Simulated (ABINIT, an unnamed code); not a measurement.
# GaP (F-43m): third-order response

Which lines does GaP (F-43m) show in Raman and infrared spectra?

Calculated with ABINIT 10.8.3; DFT LDA, scalar-relativistic, plane waves, HGH norm-conserving pseudopotentials.

Experimental background.

“Temperature dependence of the optical phonon reflection band in GaP” (2021, arxiv:2105.06662) quotes from earlier work for GaP, zinc blende (literature value (Refs. 34, 36)): static dielectric constant (static dielectric constant (paper prints symbol eps_inf but compares …) 11.147 [Literature value printed with the symbol eps_inf, but compared with the static constant …]; Raman mode (TO at Gamma) 367.3 cm⁻¹ at 300 K; infrared mode (TO at Gamma) 366.3 ± 0.3 cm⁻¹ at 300 K.

This is a report of a sequence of runs, with most program output left out.

### 1. Set-up

It takes space group F-43m (No. 216, cubic). Conventional cell: a = 5.388 Å, b = 5.388 Å, c = 5.388 Å, α = 90.00°, β = 90.00°, γ = 90.00°. Nearest to Ga lie 4 P at 2.33 Å. Nearest to P lie 4 Ga at 2.33 Å. Farther neighbours are not listed.

Structure file:

```cif
data_structure
_symmetry_space_group_name_H-M 'P 1'
_symmetry_Int_Tables_number 1
_cell_length_a 3.8099
_cell_length_b 3.8099
_cell_length_c 3.8099
_cell_angle_alpha 60.000
_cell_angle_beta 60.000
_cell_angle_gamma 60.000
_cell_volume 39.10
loop_
_atom_site_label
_atom_site_type_symbol
_atom_site_fract_x
_atom_site_fract_y
_atom_site_fract_z
_atom_site_occupancy
Ga1 Ga 0.00000 0.00000 0.00000 1
P2 P 0.25000 0.25000 0.25000 1
```

### 2. Relaxation

Frequencies change by per cents with a per cent of volume, so the structure is first brought to rest at this level of theory.

The starting cell comes from a relaxation made beforehand in the unnamed code (LDA, PseudoDojo NC).

Contents of relax.abi:

```
# relaxation
ionmov 2
optcell 2
dilatmx 1.08
ntime 40
tolmxf 1.0d-05
tolvrs 1.0d-14
prtwf 0
prtden 0
chksymtnons 0

# basis, mesh and filling
ecut 24.0
ecutsm 0.5
ixc 7
ngkpt 8 8 8
nshiftk 1
shiftk 0.0 0.0 0.0
istwfk *1
occopt 1
nband 4
nstep 100
diemac 9.0
prtebands 0
prtgsr 0

# cell and atoms
acell 7.199588508 7.199588508 7.199588508
rprim 
    -0.7071067812 0.0 0.7071067812
    0.0 0.7071067812 0.7071067812
    -0.7071067812 0.7071067812 0.0
ntypat 2
znucl 31 15
natom 2
typat 1 2
xred 
    0.0 0.0 0.0
    0.25 0.25 0.25
pp_dirpath "./pseudo"
pseudos "Ga.hgh, P.hgh"
```

Launch:

```bash
> OMP_NUM_THREADS=1 mpirun -n 2 abinit relax.abi > relax.log
```

Hardware: 2 MPI ranks of Arm Neoverse N1, shared host.

Step by step:

```csv
step,energy less that of the first step (eV),largest force (eV/Å),volume (Å³)
1,0.0000,0.0000,39.10
2,-0.0068,0.0000,38.72
3,-0.0151,0.0000,37.59
4,-0.0152,0.0000,37.65
5,-0.0152,0.0000,37.65
```

```csv
"conventional cell, symmetrised",before,after,change
a (Å),5.388,5.320,-1.3 %
b (Å),5.388,5.320,-1.3 %
c (Å),5.388,5.320,-1.3 %
volume (Å³/atom),19.55,18.83,-3.7 %
```

The relaxed structure:

```xyz
2
Lattice="-2.6602 0.0000 2.6602 0.0000 2.6602 2.6602 -2.6602 2.6602 0.0000" Properties=species:S:1:pos:R:3 pbc="T T T"
Ga    0.0000    0.0000    0.0000
P    -1.3301    1.3301    1.3301
```

This step gave:

- volume per atom: 18.83 Å³
- pressure: -1.03e-5 GPa

The volume changes by -3.7 % from the cell with which this run began.

### 3. Ground state

First-order wavefunctions inherit every error of the ground state, hence the very tight tolvrs. The mesh is shifted off Γ, since shifted meshes converge sums over the zone faster. ecutsm is kept as in the relaxation, so that the cell stays at rest.

Contents of gs.abi:

```
# ground state
tolvrs 1.0d-16
prtden 1
prtwf 1

# basis, mesh and filling
ecut 24.0
ecutsm 0.5
ixc 7
ngkpt 6 6 6
nshiftk 4
shiftk 
    0.5 0.5 0.5
    0.5 0.0 0.0
    0.0 0.5 0.0
    0.0 0.0 0.5
istwfk *1
occopt 1
nband 4
nstep 100
diemac 9.0
prtebands 0
prtgsr 0

# cell and atoms
acell 7.109317385 7.109317385 7.109317385
rprim 
    -0.7071067812 0.0 0.7071067812
    0.0 0.7071067812 0.7071067812
    -0.7071067812 0.7071067812 0.0
ntypat 2
znucl 31 15
natom 2
typat 1 2
xred 
    0.0 0.0 0.0
    0.25 0.25 0.25
pp_dirpath "./pseudo"
pseudos "Ga.hgh, P.hgh"
```

Launch:

```bash
> OMP_NUM_THREADS=1 mpirun -n 2 abinit gs.abi > gs.log
```

Numbers from this step:

```yaml
pressure: -0.001858 GPa
```

The cell stands at -0.0019 GPa, close enough for phonons.

### 4. The gap at rest

Empty bands on the ground state's density check that the gap assumed so far is there in this cell.

Contents of gap.abi:

```
# empty bands on the ground state's density
iscf -2
getden_filepath "gso_DEN"
tolwfr 1.0d-12
nbdbuf 2
prtwf 0

# basis, mesh and filling
ecut 24.0
ecutsm 0.5
ixc 7
ngkpt 8 8 8
nshiftk 1
shiftk 0.0 0.0 0.0
istwfk *1
occopt 1
nband 8
nstep 100
diemac 9.0
prtebands 0
prtgsr 0

# cell and atoms
acell 7.109317385 7.109317385 7.109317385
rprim 
    -0.7071067812 0.0 0.7071067812
    0.0 0.7071067812 0.7071067812
    -0.7071067812 0.7071067812 0.0
ntypat 2
znucl 31 15
natom 2
typat 1 2
xred 
    0.0 0.0 0.0
    0.25 0.25 0.25
pp_dirpath "./pseudo"
pseudos "Ga.hgh, P.hgh"
```

Launch:

```bash
> OMP_NUM_THREADS=1 mpirun -n 2 abinit gap.abi > gap.log
```

Numbers from this step:

```
gap on the k-mesh : 1.455 eV
```

In this cell the gap on the mesh is 1.5 eV, indirect (smallest direct 2.4 eV), so fixed occupations hold.

### 5. Zone-centre response

The derivative of the wavefunctions by k comes first, since the response to a field is built on it; then the field and the displacements that symmetry doesn't supply are solved at q = 0. By the 2n+1 theorem the first-order wavefunctions also give third derivatives: Raman tensors and the non-linear susceptibility.

It reads the wavefunctions written in step 3.

Contents of dfpt_gamma.abi:

```
ndtset 3

# common to the responses
getwfk_filepath "gso_WFK"
kptopt 2
nqpt 1
qpt 0.0 0.0 0.0
asr 0
chneut 0

# d/dk
rfelfd1 2
rfdir1 1 1 1
iscf1 -3
tolwfr1 1.0d-20

# displacements, field
rfphon2 1
rfatpol2 1 2
rfdir2 1 1 1
rfelfd2 3
getddk2 1
tolvrs2 1.0d-10
prepanl2 1
prtden2 1

# third order
optdriver3 5
getden_filepath3 "gso_DEN"
get1den3 2
get1wf3 2
getddk3 1
d3e_pert1_elfd3 1
d3e_pert1_phon3 1
d3e_pert1_atpol3 1 2
d3e_pert1_dir3 1 1 1
d3e_pert2_elfd3 1
d3e_pert2_dir3 1 1 1
d3e_pert3_elfd3 1
d3e_pert3_dir3 1 1 1
usepead3 1
tolvrs3 1.0d-10

# basis, mesh and filling
ecut 24.0
ecutsm 0.5
ixc 7
ngkpt 6 6 6
nshiftk 4
shiftk 
    0.5 0.5 0.5
    0.5 0.0 0.0
    0.0 0.5 0.0
    0.0 0.0 0.5
istwfk *1
occopt 1
nband 4
nstep 100
diemac 9.0
prtebands 0
prtgsr 0

# cell and atoms
acell 7.109317385 7.109317385 7.109317385
rprim 
    -0.7071067812 0.0 0.7071067812
    0.0 0.7071067812 0.7071067812
    -0.7071067812 0.7071067812 0.0
ntypat 2
znucl 31 15
natom 2
typat 1 2
xred 
    0.0 0.0 0.0
    0.25 0.25 0.25
pp_dirpath "./pseudo"
pseudos "Ga.hgh, P.hgh"
```

Launch:

```bash
> OMP_NUM_THREADS=1 mpirun -n 2 abinit dfpt_gamma.abi > dfpt_gamma.log
```

Hardware: 2 MPI ranks.

Read from the output:

```
miss of the charge sum rule                                       : 0.006677 e
largest acoustic frequency at the zone centre before the sum rule : 0.8 cm⁻¹
highest optical zone-centre mode (no LO-TO term)                  : 369.4 cm⁻¹
lowest optical zone-centre mode                                   : 369.4 cm⁻¹
mean high-frequency dielectric constant                           : 9.942
largest Born charge in size (third of the trace)                  : 2.025 e
```

Born charge (rows field, columns displacement), before the sum rule (e), principal values of the symmetric part by kind of site:

```csv
atom,atoms with these values,low,middle,high,mean
Ga1,1,2.02,2.02,2.02,2.02
P2,1,-2.03,-2.03,-2.03,-2.03
```

In full for Ga1:

```
2.02 0.00 0.00
0.00 2.02 0.00
0.00 0.00 2.02
```

High-frequency dielectric tensor:

```
9.94 0.00 0.00
0.00 9.94 0.00
0.00 0.00 9.94
```

The acoustic modes at Γ come out as far as 0.8 cm⁻¹ from zero, where they should vanish, a small numerical error; the Born charges miss their sum rule by 0.0067 e, which is good.

### 6. Zone-centre analysis

anaddb reads the merged derivatives, imposes the acoustic sum rule and charge neutrality, and adds the LO-TO term along chosen directions.

Contents of anaddb.abi:

```
ddb_filepath "gamma_DDB"
output_file "anaddb.abo"
outdata_prefix "anaddb"
asr 1
chneut 1
enunit 2
eivec 1
nph1l 1
qph1l 0.0 0.0 0.0 1.0
dieflag 1
nph2l 3
qph2l 
    1.0 0.0 0.0 0.0
    0.0 0.0 1.0 0.0
    1.0 1.0 1.0 0.0
nlflag 1
ramansr 1
alphon 1
prtmbm 1
```

Contents of mrgddb.in:

```
gamma_DDB
merged
3
dfpt_gammao_DS2_DDB
dfpt_gammao_DS3_DDB
gso_DDB
```

Launch:

```bash
> mrgddb < mrgddb.in > mrgddb.log
> OMP_NUM_THREADS=1 anaddb anaddb.abi > anaddb.log
```

Numbers from this step:

```
mean static dielectric constant      : 11.77
highest mode moved by the LO-TO term : 401.9 cm⁻¹
```

No LO-TO term; unit eigenvectors of the mass-weighted matrix, from anaddb's displacements. Modes at Γ, with each element's share of the kinetic energy:

```csv
mode,frequency (cm⁻¹),symmetry,Ga %,P %
1,0.0,acoustic,69,31
2,0.0,acoustic,69,31
3,0.0,acoustic,69,31
4,369.4,T2,31,69
5,369.4,T2,31,69
6,369.4,T2,31,69
```

Displacements in mode 6 (369.4 cm⁻¹), the largest set to 1:
```
Ga1  0.44  0.00  0.00
P2  -1.00  0.00  0.00
```

Trace of the oscillator strength, degenerate modes summed. Infrared lines, with heights relative to the strongest:

```csv
position (cm⁻¹),lines merged,"IR intensity, relative"
369,3,100
```

From anaddb's Raman susceptibilities, degenerate modes summed; transverse modes, the longitudinal lines of polar modes are not listed. Lines of the Raman spectrum (strongest = 100):

```csv
position (cm⁻¹),lines merged,"Raman activity (Å⁴/amu), powder, relative"
369,3,100
```

Static dielectric tensor (ions relaxed, fixed cell):

```
11.77  0.00  0.00
 0.00 11.77  0.00
 0.00  0.00 11.77
```

Non-linear optical d (pm/V). Tensor:

```csv
field along,xx,yy,zz,yz,xz,xy
x,0,0,0,-33.2,0,0
y,0,0,0,0,-33.2,0
z,0,0,0,0,0,-33.2
```

The rule moves no optical mode by more than 0.1 cm⁻¹.

### 7. Sum rules set otherwise (asr 0)

Without the rule the raw error of the acoustic modes shows.

anaddb.abi, as its differences from that of step 6:

```diff
@@ -3,4 +3,4 @@
 outdata_prefix "anaddb"
-asr 1
-chneut 1
+asr 0
+chneut 0
 enunit 2
```

mrgddb.in is that of step 6.

Zone-centre frequencies as printed; negative means imaginary. Modes:

```csv
mode,frequency (cm⁻¹)
1,0.8
2,0.8
3,0.8
4,369.4
5,369.4
6,369.4
```

### 8. A second program

The same cell goes through another code, with its own cutoff. The potentials differ. Its k mesh is centred on Γ.

This step: DFT LDA, scalar-relativistic, plane waves, PseudoDojo norm-conserving pseudopotentials (unnamed code).

Contents of input.yaml:

```yaml
crystal:
  lattice:
    - [-2.6601984634, 0.0, 2.6601984634]
    - [0.0, 2.6601984634, 2.6601984634]
    - [-2.6601984634, 2.6601984634, 0.0]
  atoms:
    - { symbol: Ga, position: [0.0, 0.0, 0.0] }
    - { symbol: P, position: [0.25, 0.25, 0.25] }
kpoints:
  mp_grid: { grid: [8, 8, 8] }
hamiltonian:
  xc: lda
  pseudopotentials: { kind: nc, accuracy: standard }
scf:
  occupations: { method: fixed }
output:
  eigenvalues: true
phonons:
  method: dfpt
  dielectric: true
  rigid_motions: translations
  raman: true
```

Launch:

```bash
> dft run input.yaml --threads 2 --pin off --max-ram 4096MiB --backend cpu --events-out ev --progress --plain --runs-dir out
```

Wall time 5.2 min (2 threads); peak memory 0.88 GiB.

Read from the output:

```yaml
gap_on_the_k_mesh: 1.358 eV
sum_rule_residual_before_enforcement: 0.001175 eV/Å²
miss_of_the_charge_sum_rule: 7.69e-4 e
estimated_error_of_the_dielectric_tensor: 0.03388
estimated_error_of_the_born_charges: 0.01472 e
highest_optical_zone_centre_mode_no_lo_to_term: 382.3 cm⁻¹
lowest_optical_zone_centre_mode: 382.3 cm⁻¹
mean_high_frequency_dielectric_constant: 10.43
largest_born_charge_in_size_third_of_the_trace: 1.984 e
mean_static_dielectric_constant: 12.07
highest_mode_moved_by_the_lo_to_term: 411.3 cm⁻¹
```

Transverse modes. Lines of the infrared spectrum (strongest = 100):

```csv
position (cm⁻¹),label,"IR intensity ((D/Å)²/amu), degenerate modes summed, relative"
382,T2,100
```

Activity x (w_L - w)^4 (n + 1)/w, 532 nm, 300 K. Raman lines, with heights relative to the strongest:

```csv
position (cm⁻¹),label,"Stokes intensity, strongest 100"
382,T2,100
```

The log warns that the force constants on this k mesh are to be taken as unconverged.

### 9. Side by side: ABINIT HGH and the unnamed code, PseudoDojo

Numbers from this step:

```
root-mean-square difference : 12.9 cm⁻¹
largest difference          : 12.9 cm⁻¹
```

Optical modes, paired by symmetry label. Frequencies side by side, by row:

```csv
q (reciprocal lattice),mode,ABINIT HGH (cm⁻¹),"unnamed code, PseudoDojo (cm⁻¹)"
0 0 0,4,369.4,382.3
0 0 0,5,369.4,382.3
0 0 0,6,369.4,382.3
```

The two runs side by side. Further quantities:

```csv
quantity,ABINIT HGH,"unnamed code, PseudoDojo"
mean ε∞,9.942,10.43
"largest Born charge in size (e; the first before, the second after the charge sum rule)",2.025,1.984
summed IR intensity ((D/Å)²/amu),13.19,12.71
summed Raman activity (Å⁴/amu),229.3,206.6
```

At the zone centre the largest difference (acoustic modes at Γ apart) is 3 % of the highest mode; the summed Raman activity differs by 11 %.

### 10. What came out

| Property | Result |
| --- | --- |
| space group after relaxation | F-43m |
| volume per atom | 18.8 Å³ |
| highest optical zone-centre mode (no LO-TO term) | 369.4 cm⁻¹ |
| highest mode moved by the LO-TO term | 401.9 cm⁻¹ |
| mean high-frequency dielectric constant | 9.94 |
| largest Born charge in size (third of the trace) | 2.03 e |
| mean static dielectric constant | 11.8 |
| imaginary optical modes at the zone centre (no q mesh in this session) | none |
| largest difference from the unnamed code, PseudoDojo | 12.9 cm⁻¹ |

**Reading.** The largest Raman activity of GaP (F-43m) lies at 369 cm⁻¹ and the strongest infrared line at 369 cm⁻¹ (transverse modes). At the LDA level the optical modes of GaP (F-43m) at the zone centre (no LO-TO term) lie at 369 cm⁻¹. Along the directions run, the highest mode that the macroscopic field moves lies at 402 cm⁻¹. Lattice motion raises the mean dielectric constant from 9.942 to 11.77. The Raman intensities rest on static tensors of the transverse modes; green light lies near or above this gap, where resonance changes them. The Born charge of Ga is 2.019 e against a formal charge of +3: moving the atom carries less polarisation than a rigid ion would, as is usual in tetrahedral, largely covalent crystals. The Lyddane-Sachs-Teller relation holds: (ωLO/ωTO)² is 1.18 and ε₀/ε∞ is 1.18. ABINIT HGH and the unnamed code, PseudoDojo differ by 12.9 cm⁻¹ in the root mean square and by 12.9 cm⁻¹ at most, 3.5 % of the highest mode compared (acoustic modes at Γ left out); the two use different potentials, and the cell was not relaxed for the second set. The mean ε∞ is 9.942 against 10.43, and the potentials differ. These are harmonic frequencies at zero temperature: anharmonic shifts and linewidths and thermal expansion are left out. The HGH files keep few electrons and have no core correction, which is cheap but rough for Ga. The unnamed code's log warns that force constants on this k mesh are to be taken as unconverged.

Calculation against experiment:

```
                                       quantity  measured  LDA norm-conserving, ABINIT
static dielectric constant (mean of the tensor)    11.147               11.77 (+5.6 %)
                 Raman mode, TO at Gamma (cm⁻¹)     367.3                 369 (+0.6 %)
              infrared mode, TO at Gamma (cm⁻¹)     366.3                 369 (+0.8 %)
```

Measured values from arxiv:2105.06662 (2021).

**Verdict.** The static dielectric constant is off by +5.6 %: good agreement. The Raman mode is off by +0.6 %: good agreement. The infrared mode is off by +0.8 %: good agreement. The grades are ours: good and fair within 10 and 25 % for the static dielectric constant, 3 and 7 % for the Raman mode and 3 and 7 % for the infrared mode. Zero-point motion and thermal expansion (measured at up to 300 K) are not in the computed static dielectric constant, Raman mode and infrared mode. Limits of convergence are named above.

[Host names and launcher messages were left out of these logs when they were recorded.]

[Logs are printed without paths, hosts, clocks, repeated set-up lines and the standing remarks that a program may print on its own settings, such as how far it seeks lower states.]

[Hosts, paths, dates, database ids (printed as entryN), source tags and the programs' standing remarks are cut or masked in the printed files.]
